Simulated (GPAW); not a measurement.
Computed C K edges (GPAW, LDA, excited-electron core hole (neutral cell), supercells with 5.5 to 6.6 Å between holes, Gaussian full width 0.9 eV up to 4 eV, rising linearly to 3.5 eV at 25 eV, without spin-orbit coupling) of these absorbers are given in random order:
A. Mn3ZnC (Pm-3m): 6 Mn at 1.94 Å (octahedral, site symmetry m-3m)
B. Nb2CS2 (P-3m1): 6 Nb at 2.24 Å (octahedral, site symmetry -3m)
C. HfC (Fm-3m): 6 Hf at 2.33 Å (octahedral, site symmetry m-3m)

Energy from 278.2 eV of photon energy (total-energy differences, less 6.7 eV, the free-atom term for the hole's spin; none where the hole was spin-polarised); mean of 1 over the first 20 eV. In the free atom LDA prices this hole about 3 eV below PBE, which is itself good to a few eV.

```csv
E (eV),spectrum 1,spectrum 2,spectrum 3
-2.00,0.00,0.00,0.00
-1.25,0.00,0.00,0.00
-0.50,0.00,0.07,0.00
0.25,0.00,0.49,0.00
1.00,0.07,0.70,0.21
1.75,0.69,0.80,1.19
2.50,2.13,1.09,1.58
3.25,2.22,1.20,2.14
4.00,1.06,1.43,1.50
4.75,0.91,1.87,1.30
5.50,1.42,1.29,1.69
6.25,2.34,0.83,1.44
7.00,1.69,0.87,0.83
7.75,0.72,1.26,0.58
8.50,0.64,1.62,0.63
9.25,0.81,1.95,0.98
10.00,1.02,2.21,1.37
10.75,1.06,1.89,1.19
11.50,1.15,1.47,0.71
12.25,1.14,1.26,0.47
13.00,1.03,0.93,0.42
13.75,0.93,0.64,0.45
14.50,0.85,0.54,0.55
15.25,0.75,0.51,0.76
16.00,0.65,0.49,1.06
16.75,0.58,0.43,1.32
17.50,0.55,0.31,1.36
18.25,0.52,0.20,1.12
19.00,0.50,0.17,0.77
19.75,0.48,0.22,0.52
20.50,0.47,0.29,0.42
21.25,0.47,0.34,0.41
22.00,0.46,0.38,0.45
22.75,0.45,0.43,0.49
23.50,0.45,0.51,0.54
24.25,0.49,0.60,0.57
25.00,0.54,0.67,0.57
25.75,0.60,0.77,0.53
26.50,0.64,0.93,0.50
27.25,0.67,1.10,0.49
28.00,0.71,1.23,0.54
28.75,0.74,1.24,0.60
29.50,0.77,1.11,0.64
30.25,0.78,0.89,0.64
31.00,0.78,0.66,0.59
31.75,0.77,0.48,0.54
```

The database entry behind the starting cell differs from later determinations by our own check (about 0.2 % long), so it need not match the best structure at ambient conditions.

**Question.** Which spectrum belongs to which crystal?

Spectrum 1 is B (rising edge 279.9 eV, maxima 1.6 eV (2.50) and 5.1 eV (2.39) above its zero). Spectrum 2 is C (rising edge 278.7 eV, maxima 4.8 eV (1.88) and 10.0 eV (2.21) above its zero). Spectrum 3 is A (rising edge 279.6 eV, maxima 2.1 eV (2.14) and 4.5 eV (1.71) above its zero). After the best relative shift (up to 4 eV allowed) the most alike pair, Nb2CS2 (P-3m1) and Mn3ZnC (Pm-3m), differs by 39 % r.m.s., the least alike, HfC (Fm-3m) and Mn3ZnC (Pm-3m), by 54 %. Between 0 and 20 eV on the axis shown, these two part most near 17.6 eV, where Mn3ZnC (Pm-3m) is higher by 1.1. The rising edges span 1.3 eV, lowest for HfC (Fm-3m).

The hole lies in one spin channel, while the script sums the empty states of both and takes the lower zero; where the two channels are split, this blurs and shifts the curve. The spins start ferromagnetically in a simple order, which needn't be the measured one; gap and edge can depend on it. Lifetime broadening is put in by hand, and intensities beyond about 20 eV depend on it. Meshes are coarse enough for small ripples in Nb2CS2 (P-3m1). Some cells keep the holes under 6.5 Å apart, so shapes are probably not fully converged. The structures are entries of the Crystallography Open Database and the Materials Project (computed), used as given.

Measured cost of this study's runs, whether or not they are used above (GPAW), on shared hosts:

| run | level | formula | atoms | k-mesh | cutoff | spectrum's k-mesh | empty bands | core hole | hardware | wall time |
| --- | --- | --- | --- | --- | --- | --- | --- | --- | --- | --- |
| SCF | LDA | HfC | 2 | 9×9×9 | 500 eV | – | – | – | 4 MPI ranks of Arm Neoverse V1 | 5.2 s |
| SCF | LDA | HfC | 16 | 5×5×5 | 500 eV | – | – | – | 4 MPI ranks of Arm Neoverse V1 | 66 s |
| core-level spectrum | LDA | HfC | 16 | 5×5×5 | 500 eV | 6×6×6 | 162 | XCH | 4 MPI ranks of Arm Neoverse V1 | 3.3 min |
| SCF | LDA | Nb2CS2 | 5 | 9×9×3 | 430 eV | – | – | – | 4 MPI ranks of AMD EPYC 9R45 (Zen 5) | 7.7 s |
| SCF | LDA | Nb2CS2 | 15 | 4×4×3 | 430 eV | – | – | – | 4 MPI ranks of AMD EPYC 9R45 (Zen 5) | 26 s |
| core-level spectrum | LDA | Nb2CS2 | 15 | 4×4×3 | 430 eV | 5×5×3 | 174 | XCH | 4 MPI ranks of AMD EPYC 9R45 (Zen 5) | 86 s |
| SCF | LDA, spin-polarised | Mn3ZnC | 5 | 7×7×7 | 430 eV | – | – | – | 2 MPI ranks of Arm Neoverse V2 | 28 s |
| SCF | LDA, spin-polarised | Mn3ZnC | 10 | 6×6×6 | 430 eV | – | – | – | 2 MPI ranks of Arm Neoverse V2 | 3.6 min |
| core-level spectrum | LDA, spin-polarised | Mn3ZnC | 10 | 6×6×6 | 430 eV | 8×8×8 | 102 | XCH | 2 MPI ranks of Arm Neoverse V2 | 8.5 min |

[Logs are printed without paths, hosts, clocks, repeated set-up lines and the standing remarks that a program may print on its own settings, such as how far it seeks lower states.]

[Hosts, paths, dates, database ids (printed as entryN), source tags and the programs' standing remarks are cut or masked in the printed files.]
